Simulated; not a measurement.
**MgF2 (P4_2/mnm): Li_i (void), q = +1**

Wanted: the geometry of Li_i (void) at charge +1 in MgF2 (P4_2/mnm), and the states that it brings. We take a cell of 72 host atoms with 1 Li put in.

Calculated with an electronic-structure code; plane-wave PAW DFT, PBEsol; relaxation and single points of a defect supercell at fixed charge in a uniform background.

**1. Starting point**

The cell holds 73 atoms: 24 Mg, 48 F and 1 Li. Cell: a = 9.279 Å, b = 9.279 Å, c = 9.191 Å, α = 90.0°, β = 90.0°, γ = 90.0°. It derives from MgF2 (space group P4_2/mnm). Nearest the centre at fractional (0.000, 0.250, 0.250): Li73 at 0.00 Å, F6 at 1.84 Å, F45 at 1.84 Å, F40 at 1.84 Å, F11 at 1.84 Å, Mg26 at 2.44 Å, Mg8 at 2.44 Å, Mg37 at 2.44 Å. The cell carries charge +1.

The host's dielectric constants go in as inputs: (2.03, 2.03, 2.06) for the electrons alone, (5.73, 5.73, 4.84) with the ions, from a response run on this crystal (DFPT, PBEsol) at that run's own cell.

The cell's shortest repeat is 9.2 Å.

**2. Relaxation, PBEsol**

Random displacements of about 0.05 Å break the site symmetry at the start, so that the relaxation can reach a distorted minimum if there is one. Forces are taken at one point at (¼, ¼, ¼). The cell holds 1 electron fewer than the neutral one, with a uniform background that keeps it neutral on the whole.

File qp1.relax/input.yaml:

```yaml
crystal:
  lattice:
    - [9.27873723, 0.0, 0.0]
    - [0.0, 9.27873723, 0.0]
    - [0.0, 0.0, 9.19092355]
  atoms:
    - { symbol: Mg, position: [0.25, 0.25, 0.16666667] }
    - { symbol: Mg, position: [0.0, 0.0, 0.0] }
    - { symbol: F, position: [0.34826869, 0.34826869, 0.0] }
    - { symbol: F, position: [0.40173131, 0.09826869, 0.16666667] }
    - { symbol: F, position: [0.15173131, 0.15173131, 0.0] }
    - { symbol: F, position: [0.09826869, 0.40173131, 0.16666667] }
    - { symbol: Mg, position: [0.25, 0.25, 0.5] }
    - { symbol: Mg, position: [0.0, 0.0, 0.33333333] }
    - { symbol: F, position: [0.34826869, 0.34826869, 0.33333333] }
    - { symbol: F, position: [0.40173131, 0.09826869, 0.5] }
    - { symbol: F, position: [0.15173131, 0.15173131, 0.33333333] }
    - { symbol: F, position: [0.09826869, 0.40173131, 0.5] }
    - { symbol: Mg, position: [0.25, 0.25, 0.83333333] }
    - { symbol: Mg, position: [0.0, 0.0, 0.66666667] }
    - { symbol: F, position: [0.34826869, 0.34826869, 0.66666667] }
    - { symbol: F, position: [0.40173131, 0.09826869, 0.83333333] }
    - { symbol: F, position: [0.15173131, 0.15173131, 0.66666667] }
    - { symbol: F, position: [0.09826869, 0.40173131, 0.83333333] }
    - { symbol: Mg, position: [0.25, 0.75, 0.16666667] }
    - { symbol: Mg, position: [0.0, 0.5, 0.0] }
    - { symbol: F, position: [0.34826869, 0.84826869, 0.0] }
    - { symbol: F, position: [0.40173131, 0.59826869, 0.16666667] }
    - { symbol: F, position: [0.15173131, 0.65173131, 0.0] }
    - { symbol: F, position: [0.09826869, 0.90173131, 0.16666667] }
    - { symbol: Mg, position: [0.25, 0.75, 0.5] }
    - { symbol: Mg, position: [0.0, 0.5, 0.33333333] }
    - { symbol: F, position: [0.34826869, 0.84826869, 0.33333333] }
    - { symbol: F, position: [0.40173131, 0.59826869, 0.5] }
    - { symbol: F, position: [0.15173131, 0.65173131, 0.33333333] }
    - { symbol: F, position: [0.09826869, 0.90173131, 0.5] }
    - { symbol: Mg, position: [0.25, 0.75, 0.83333333] }
    - { symbol: Mg, position: [0.0, 0.5, 0.66666667] }
    - { symbol: F, position: [0.34826869, 0.84826869, 0.66666667] }
    - { symbol: F, position: [0.40173131, 0.59826869, 0.83333333] }
    - { symbol: F, position: [0.15173131, 0.65173131, 0.66666667] }
    - { symbol: F, position: [0.09826869, 0.90173131, 0.83333333] }
    - { symbol: Mg, position: [0.75, 0.25, 0.16666667] }
    - { symbol: Mg, position: [0.5, 0.0, 0.0] }
    - { symbol: F, position: [0.84826869, 0.34826869, 0.0] }
    - { symbol: F, position: [0.90173131, 0.09826869, 0.16666667] }
    - { symbol: F, position: [0.65173131, 0.15173131, 0.0] }
    - { symbol: F, position: [0.59826869, 0.40173131, 0.16666667] }
    - { symbol: Mg, position: [0.75, 0.25, 0.5] }
    - { symbol: Mg, position: [0.5, 0.0, 0.33333333] }
    - { symbol: F, position: [0.84826869, 0.34826869, 0.33333333] }
    - { symbol: F, position: [0.90173131, 0.09826869, 0.5] }
    - { symbol: F, position: [0.65173131, 0.15173131, 0.33333333] }
    - { symbol: F, position: [0.59826869, 0.40173131, 0.5] }
    - { symbol: Mg, position: [0.75, 0.25, 0.83333333] }
    - { symbol: Mg, position: [0.5, 0.0, 0.66666667] }
    - { symbol: F, position: [0.84826869, 0.34826869, 0.66666667] }
    - { symbol: F, position: [0.90173131, 0.09826869, 0.83333333] }
    - { symbol: F, position: [0.65173131, 0.15173131, 0.66666667] }
    - { symbol: F, position: [0.59826869, 0.40173131, 0.83333333] }
    - { symbol: Mg, position: [0.75, 0.75, 0.16666667] }
    - { symbol: Mg, position: [0.5, 0.5, 0.0] }
    - { symbol: F, position: [0.84826869, 0.84826869, 0.0] }
    - { symbol: F, position: [0.90173131, 0.59826869, 0.16666667] }
    - { symbol: F, position: [0.65173131, 0.65173131, 0.0] }
    - { symbol: F, position: [0.59826869, 0.90173131, 0.16666667] }
    - { symbol: Mg, position: [0.75, 0.75, 0.5] }
    - { symbol: Mg, position: [0.5, 0.5, 0.33333333] }
    - { symbol: F, position: [0.84826869, 0.84826869, 0.33333333] }
    - { symbol: F, position: [0.90173131, 0.59826869, 0.5] }
    - { symbol: F, position: [0.65173131, 0.65173131, 0.33333333] }
    - { symbol: F, position: [0.59826869, 0.90173131, 0.5] }
    - { symbol: Mg, position: [0.75, 0.75, 0.83333333] }
    - { symbol: Mg, position: [0.5, 0.5, 0.66666667] }
    - { symbol: F, position: [0.84826869, 0.84826869, 0.66666667] }
    - { symbol: F, position: [0.90173131, 0.59826869, 0.83333333] }
    - { symbol: F, position: [0.65173131, 0.65173131, 0.66666667] }
    - { symbol: F, position: [0.59826869, 0.90173131, 0.83333333] }
    - { symbol: Li, position: [0.0, 0.25, 0.25] }
  host:
    repeats: [2, 2, 3]
    atoms:
      - { symbol: Mg, position: [0.5, 0.5, 0.5] }
      - { symbol: Mg, position: [0.0, 0.0, 0.0] }
      - { symbol: F, position: [0.69653738, 0.69653738, 0.0] }
      - { symbol: F, position: [0.80346262, 0.19653738, 0.5] }
      - { symbol: F, position: [0.30346262, 0.30346262, 0.0] }
      - { symbol: F, position: [0.19653738, 0.80346262, 0.5] }
total_charge: 1
basis:
  ecutwfc: 420
  xc_grid: 2
hamiltonian:
  xc: pbesol
  pseudopotentials: { kind: paw, paw: { folder: soft_1 }, xc_functional: pbe }
kpoints:
  mp_grid: { grid: [1, 1, 1], shift: [0.25, 0.25, 0.25] }
scf:
  occupations: { method: fixed }
  max_iter: 100
output:
  forces: true
  charged_corrections:
    epsilon: [2.03, 2.03, 2.06]
    static_epsilon: [5.73, 5.73, 4.84]
    defect_position: [0.0, 0.25, 0.25]
relax:
  f_tol: 0.02
  max_steps: 80
  random_displacement: { amplitude: 0.05, seed: 8358 }
checkpoint:
  write: "../qp1.relax.run"
  compress: false
  write_wavefunctions: true
  write_every: 100000
```

Run with:

```sh
$ dft run input.yaml --threads 4 --pin off --max-ram 7536MiB --backend cpu --events-out ev --progress --plain --runs-dir out
```

Numbers of over 12 decimals in the logs are rounded to 6 here.

Output:

```text
[... repeated set-up lines and file paths are left out, and long positions are rounded to six places ...]
Engine: dft, aarch64-unknown-linux-gnu
Pseudopotentials: kind: paw
Pseudopotential: Mg, paw, valence charge 10, recommended cutoff 420 eV (normal), soft_1/Mg.paw
Pseudopotential: F, paw, valence charge 7, recommended cutoff 420 eV (normal), soft_1/F.paw
Pseudopotential: Li, paw, valence charge 3, recommended cutoff 420 eV (normal), soft_1/Li.paw
Functional definition: PBEsol
  exchange = pbesol_x
  correlation = pbesol_c
Crystal: 73 atoms, lattice volume = 791.292 Å³
Basis set: ecut = 420 eV, 15483 PW (Γ), exchange–correlation on 128×128×128 points (8 copies of the dense FFT grid, shifted against one another)
Bands: 362, of which v1, the nominal top of the filled ones, is band 289 counted from 1 (288 counted from 0)
Symmetry: 1 space group operations
k-points: 1
Non-local potential: Mg, projectors of the file, l = 0: 3, l = 1: 2, l = 2: 1
Non-local potential: F, projectors of the file, l = 0: 2, l = 1: 2, l = 2: 1
Non-local potential: Li, projectors of the file, l = 0: 3, l = 1: 2, l = 2: 1
PAW form: soft (Blöchl's): semilocal exchange-correlation on the pseudo side does not see the compensation charge
PAW frozen core: Mg, regenerated for the run's functional, and the local potential with it (the file was generated under x = pbe(κ = 0.804, μ = 0.219515), c = pbe(β = 0.066725))
PAW frozen core: F, regenerated for the run's functional, and the local potential with it (the file was generated under x = pbe(κ = 0.804, μ = 0.219515), c = pbe(β = 0.066725))
PAW one-centre angular grid: Mg, 110 points (default); XC on 64 Gauss nodes
PAW one-centre angular grid: F, 110 points (default); XC on 64 Gauss nodes
PAW one-centre angular grid: Li, 110 points (default); XC on 64 Gauss nodes
Initial density: superposition of atomic densities (chi_scale 0.1, normalization cell, long waves kept (reshape's long-wave potential 0.26 eV rms))
Initial wavefunctions: pseudopotential atomic-orbital guess
Functional: x = pbesol(κ = 0.804, μ = 0.123457), c = pbesol(β = 0.046)
SCF iter   1: F=—  HF=-84666.203764 eV  |F-HF|=—  |Δ(HF+E_count)|=         —  Δρ=1.18e-1  dr2=7.48e1  ethr=3.10e-3  ⟨swp⟩=5.0  Hψ=1075  notcnv=0  defer=69
preconditioner: auto → Resta (q_TF=auto, 2.589 Å⁻¹)  ε∞=3.0  [insulator: Δε(μ)=5.544 eV  Ē_g=18.327 eV  n_scr=250 (ndim 8)  ℏωp=25.9 eV  f_vac=0.003  ε∞_Penn≈3.0]
SCF iter   2: F=—  HF=-84643.623020 eV  |F-HF|=—  |Δ(HF+E_count)|=    2.26e1  Δρ=5.00e-2  dr2=1.70e1  ethr=3.10e-3  ⟨swp⟩=3.0  Hψ=657  notcnv=0  defer=70
SCF iter   3: F=—  HF=-84640.235832 eV  |F-HF|=—  |Δ(HF+E_count)|=    3.39e0  Δρ=1.93e-2  dr2=3.02e0  ethr=2.93e-3  ⟨swp⟩=2.0  Hψ=561  notcnv=0  defer=69
SCF iter   4: F=—  HF=-84639.513240 eV  |F-HF|=—  |Δ(HF+E_count)|=   7.23e-1  Δρ=4.29e-3  dr2=1.75e-1  ethr=5.23e-4  ⟨swp⟩=3.0  Hψ=586  notcnv=0  defer=71
SCF iter   5: F=—  HF=-84639.519633 eV  |F-HF|=—  |Δ(HF+E_count)|=   6.39e-3  Δρ=1.43e-3  dr2=1.16e-2  ethr=3.02e-5  ⟨swp⟩=3.0  Hψ=677  notcnv=0  defer=71
SCF iter   6: F=—  HF=-84639.531066 eV  |F-HF|=—  |Δ(HF+E_count)|=   1.14e-2  Δρ=9.20e-4  dr2=3.65e-3  ethr=2.00e-6  ⟨swp⟩=2.0  Hψ=487  notcnv=0  defer=71
SCF iter   7: F=—  HF=-84639.532451 eV  |F-HF|=—  |Δ(HF+E_count)|=   1.38e-3  Δρ=1.51e-4  dr2=1.11e-4  ethr=6.31e-7  ⟨swp⟩=2.0  Hψ=487  notcnv=0  defer=71
SCF iter   8: F=—  HF=-84639.532675 eV  |F-HF|=—  |Δ(HF+E_count)|=   2.24e-4  Δρ=3.43e-5  dr2=5.53e-6  ethr=1.92e-8  ⟨swp⟩=2.0  Hψ=485  notcnv=0  defer=71
SCF iter   9: F=-84639.532678 eV  HF=-84639.532679 eV  |F-HF|=8.65e-7  |Δ(HF+E_count)|=   3.46e-6  Δρ=2.05e-5  dr2=1.84e-6  ethr=9.57e-10  ⟨swp⟩=4.0  Hψ=997  notcnv=0
SCF 1 converged in 9 iterations: F = -84639.532678 eV  dr2 = 1.84e-6
  greatest PAW one-centre occupation: 1.000 electrons in one spin orbital (limit 2), on the Li atom at site 72 (counted from 0), in its partial waves of l = 0
relax step   1: F+E_penalty+E_count = -84639.53267808 eV  Δ(F+E_penalty+E_count) = +0.000e0 eV  max|allowed force component| = 2.838e0 eV/Å  Δτ_max = 0.0000 Å  (9 SCF iters, dr2 threshold 1.00e-5 eV, accepted)
[... the SCF cycles and remarks between the steps are left out from here to the last step ...]
relax step   2: F+E_penalty+E_count = -84640.70062932 eV  Δ(F+E_penalty+E_count) = -1.168e0 eV  max|allowed force component| = 1.761e0 eV/Å  Δτ_max = 0.0706 Å  (5 SCF iters, dr2 threshold 1.00e-4 eV, accepted)
relax step   3: F+E_penalty+E_count = -84641.33648225 eV  Δ(F+E_penalty+E_count) = -6.359e-1 eV  max|allowed force component| = 9.477e-1 eV/Å  Δτ_max = 0.1675 Å  (6 SCF iters, dr2 threshold 1.00e-4 eV, accepted)
relax step   4: F+E_penalty+E_count = -84641.47124446 eV  Δ(F+E_penalty+E_count) = -1.348e-1 eV  max|allowed force component| = 1.250e-1 eV/Å  Δτ_max = 0.1266 Å  (5 SCF iters, dr2 threshold 1.00e-4 eV, accepted)
relax step   5: F+E_penalty+E_count = -84641.48655808 eV  Δ(F+E_penalty+E_count) = -1.531e-2 eV  max|allowed force component| = 4.100e-2 eV/Å  Δτ_max = 0.1270 Å  (6 SCF iters, dr2 threshold 9.77e-7 eV, accepted)
relax step   6: F+E_penalty+E_count = -84641.49778588 eV  Δ(F+E_penalty+E_count) = -1.123e-2 eV  max|allowed force component| = 5.083e-2 eV/Å  Δτ_max = 0.1453 Å  (7 SCF iters, accepted)
relax step   7: F+E_penalty+E_count = -84641.50195682 eV  Δ(F+E_penalty+E_count) = -4.171e-3 eV  max|allowed force component| = 8.074e-2 eV/Å  Δτ_max = 0.0655 Å  (7 SCF iters, accepted)
relax step   8: F+E_penalty+E_count = -84641.51956511 eV  Δ(F+E_penalty+E_count) = -1.761e-2 eV  max|allowed force component| = 3.328e-2 eV/Å  Δτ_max = 0.2000 Å  (6 SCF iters, dr2 threshold 6.52e-6 eV, accepted)
relax step   9: F+E_penalty+E_count = -84641.52274396 eV  Δ(F+E_penalty+E_count) = -3.179e-3 eV  max|allowed force component| = 8.732e-3 eV/Å  Δτ_max = 0.0905 Å  (7 SCF iters, accepted)
SCF iter   1: F=—  HF=-84641.520511 eV  |F-HF|=—  |Δ(HF+E_count)|=         —  Δρ=7.59e-4  dr2=2.31e-3  ethr=4.72e-6  ⟨swp⟩=5.0  Hψ=760  notcnv=0  defer=71
SCF iter   2: F=—  HF=-84641.520917 eV  |F-HF|=—  |Δ(HF+E_count)|=   4.07e-4  Δρ=4.07e-4  dr2=7.21e-4  ethr=3.99e-7  ⟨swp⟩=2.0  Hψ=387  notcnv=0  defer=70
SCF iter   3: F=—  HF=-84641.521088 eV  |F-HF|=—  |Δ(HF+E_count)|=   1.70e-4  Δρ=6.91e-5  dr2=2.31e-5  ethr=1.25e-7  ⟨swp⟩=2.0  Hψ=525  notcnv=0  defer=69
SCF iter   4: F=—  HF=-84641.522782 eV  |F-HF|=—  |Δ(HF+E_count)|=   1.69e-3  Δρ=2.57e-5  dr2=3.06e-6  ethr=3.99e-9  ⟨swp⟩=2.0  Hψ=558  notcnv=0  defer=69
SCF iter   5: F=—  HF=-84641.522783 eV  |F-HF|=—  |Δ(HF+E_count)|=   9.73e-7  Δρ=5.87e-6  dr2=2.23e-7  ethr=5.29e-10  ⟨swp⟩=2.0  Hψ=543  notcnv=0  defer=69
SCF iter   6: F=-84641.522783 eV  HF=-84641.522783 eV  |F-HF|=2.02e-9  |Δ(HF+E_count)|=   1.17e-7  Δρ=1.68e-6  dr2=1.60e-8  ethr=1.73e-11  ⟨swp⟩=4.0  Hψ=993  notcnv=0
SCF 10 converged in 6 iterations: F = -84641.522783 eV  dr2 = 1.60e-8
relax step  10: F+E_penalty+E_count = -84641.52278262 eV  Δ(F+E_penalty+E_count) = -3.866e-5 eV  max|allowed force component| = 1.457e-2 eV/Å  Δτ_max = 0.0312 Å  (6 SCF iters, accepted)
NSCF: frozen V_eff on 1 k-points
the band table was solved once a step of the walk had ended and its energy, with any forces and stress, was formed, with the checks that follow a solve (1509 applications of the Hamiltonian). They found nothing against the state; [...]
SCF converged after 6 iterations
Free energy (F): -84641.522783 eV
Harris-Foulkes:  -84641.522783 eV  (|F-HF|=2.02e-9)
Internal energy: -84641.522783 eV  (E = F + TS)
E sigma→0 (E₀):  -84641.522783 eV
Fermi energy:    2.225541 eV
--- Per-component energies (eV) ---
  E_band       = -9922.829639
  E_kinetic    = 11259.060739
  E_local      = -66216.007376  (includes V_loc(G=0)·N_el)
  E_nonlocal   = 8866.669404
  E_hartree    = 23131.832338
  E_xc         = -4311.007064
  E_vxc        = -5568.351183  (∫ρ·V_xc dr)
  E_paw        = -16496.636648  (= ΣΔE_a)
  E_vpaw       = -4527.895622  (= ΣTr[D̂ρ^β])
  E_aug_tail   = 0.030267  (compensation charges beyond the density's cutoff)
  E_ewald      = -40878.914387
  E_core_change = 3.449944  (= ΣΔE_core)
  E_smearing   = -0.000000  (= −TS)
  E_closure    = -0.000000  (closes the sum)
  E_deformation_potential = 13.039035  (in the stress; not in F)
  Σ components = -84641.522783   (vs F -84641.522783, Δ=0.00e0)
--- Forces (eV/Å), atoms counted from 1 ---
  atom   1  Mg    -0.00460980     0.00082454     0.00705863
  atom   2  Mg    -0.00048886     0.00140472    -0.00062460
  [... 3 atoms left out ...]
  atom   6  F      0.01010455     0.01340858    -0.00400013
  [... 1 atom left out ...]
  atom   8  Mg    -0.00135512     0.00618175    -0.00318752
  [... 2 atoms left out ...]
  atom  11  F     -0.00076150    -0.00048243     0.00204624
  atom  12  F      0.00090656     0.00483037     0.00804684
  [... 13 atoms left out ...]
  atom  26  Mg    -0.00128075    -0.00629822    -0.00426528
  [... 10 atoms left out ...]
  atom  37  Mg     0.00483317    -0.00006980     0.00805797
  [... 2 atoms left out ...]
  atom  40  F     -0.00753877    -0.01456563    -0.00586717
  [... 4 atoms left out ...]
  atom  45  F      0.00048541     0.00128718     0.00305196
  [... 27 atoms left out ...]
  atom  73  Li    -0.00200864     0.00064969    -0.00530471
  max |Σ_I F_I| component: 8.18e-5 eV/Å
--- Charged-cell corrections in eV (Makov–Payne, q = +1.000 e, ε = [5.730, 5.730, 4.840]) ---
  F (periodic)     = -84641.522783  (uncorrected; the corrections below are reported, never added to it)
  E_corr1          = +0.406973  (monopole, q²α_M/2ε̄L, of the cell on which ε is isotropic)
  F Makov-Payne    = -84641.115810  (F + E_corr1; no measured alignment; for a localised charge, not one spread in a band: unchecked)
  no potential alignment in this run, which stands beside a crystal: run the host's input off dft write-host-input, and read the two finished runs by dft place-levels (neither reads a slab, a wire or a sheet, whose cell leaves a vacuum)
--- Band table (eV) ---
  k-point 0: bands = ["-68.4268", "-68.4266", "-68.2690", "-68.2683", [... 354 left out ...] "17.8905", "17.9147", "17.9598", "17.9922"]
--- Relaxed structure (10 steps of the walk, 10 accepted, 0 SCFs on fresh bases) ---
  F+E_penalty+E_count = -84641.52278262 eV   max|allowed force component| = 1.457e-2 eV/Å
  atoms:
    - { symbol: Mg, position: [0.259517, 0.250065, 0.163220] }
    - { symbol: Mg, position: [0.001613, 0.002460, -0.001144] }
    [... 3 atoms left out ...]
    - { symbol: F, position: [0.086781, 0.388766, 0.181227] }
    [... 1 atom left out ...]
    - { symbol: Mg, position: [0.007315, -0.023542, 0.332559] }
    [... 2 atoms left out ...]
    - { symbol: F, position: [0.161166, 0.141570, 0.332665] }
    - { symbol: F, position: [0.087061, 0.388996, 0.483912] }
    [... 13 atoms left out ...]
    - { symbol: Mg, position: [-0.005621, 0.522807, 0.332561] }
    [... 10 atoms left out ...]
    - { symbol: Mg, position: [0.742168, 0.249203, 0.163213] }
    [... 2 atoms left out ...]
    - { symbol: F, position: [0.914875, 0.110496, 0.181261] }
    [... 4 atoms left out ...]
    - { symbol: F, position: [0.840549, 0.357673, 0.332654] }
    [... 27 atoms left out ...]
    - { symbol: Li, position: [0.000873, 0.249629, 0.333276] }
```

Elapsed: 2.1 min, on 4 threads of Arm Neoverse V1, shared host; peak memory 1.8 GiB.

The steps of the relaxation:

| step | energy less that of the first step (eV) | largest force component (eV/Å) |
| --- | --- | --- |
| 1 | 0.0000 | 2.8384 |
| 2 | -1.1680 | 1.7612 |
| 3 | -1.8038 | 0.9477 |
| 4 | -1.9386 | 0.1250 |
| 5 | -1.9539 | 0.0410 |
| 6 | -1.9651 | 0.0508 |
| 7 | -1.9693 | 0.0807 |
| 8 | -1.9869 | 0.0333 |
| 9 | -1.9901 | 0.0087 |
| 10 | -1.9901 | 0.0146 |

The atoms that moved most (Å, from the sites as typed, ahead of the random displacement, the mean shift of all atoms taken out):

| atom | dx | dy | dz | length |
| --- | --- | --- | --- | --- |
| Li73 | 0.000 | 0.000 | 0.762 | 0.762 |
| Mg8 | 0.060 | -0.215 | -0.011 | 0.224 |
| Mg26 | -0.060 | 0.215 | -0.011 | 0.223 |
| F46 | 0.112 | 0.115 | -0.152 | 0.221 |
| F12 | -0.112 | -0.115 | -0.152 | 0.221 |
| F6 | -0.114 | -0.117 | 0.130 | 0.209 |
| F40 | 0.114 | 0.117 | 0.130 | 0.209 |
| F11 | 0.080 | -0.091 | -0.010 | 0.121 |

The largest force component ends at 0.0146 eV/Å, within the tolerance of 0.02 eV/Å. The energy fell by 1.99 eV, counted from the randomly displaced start.

Neighbours of Li73 at the end:

| atom | distance (Å) |
| --- | --- |
| F11 | 1.794 |
| F45 | 1.794 |
| F46 | 2.056 |
| F12 | 2.056 |
| F6 | 2.063 |
| F40 | 2.063 |
| Mg8 | 2.535 |
| Mg26 | 2.535 |

(Part 1 of 2 ends here.)

[Logs are printed without paths, hosts, clocks, repeated set-up lines and the standing remarks that a program may print on its own settings, such as how far it seeks lower states.]

[Hosts, paths, dates, database ids (printed as entryN), source tags and the programs' standing remarks are cut or masked in the printed files.]

[A defect's name tells the site on which it was built; relaxed atoms can leave that site.]

[For some hosts the program warned that the k-mesh of the response run may be too coarse for force constants and the static dielectric constant; such warnings are not shown here.]
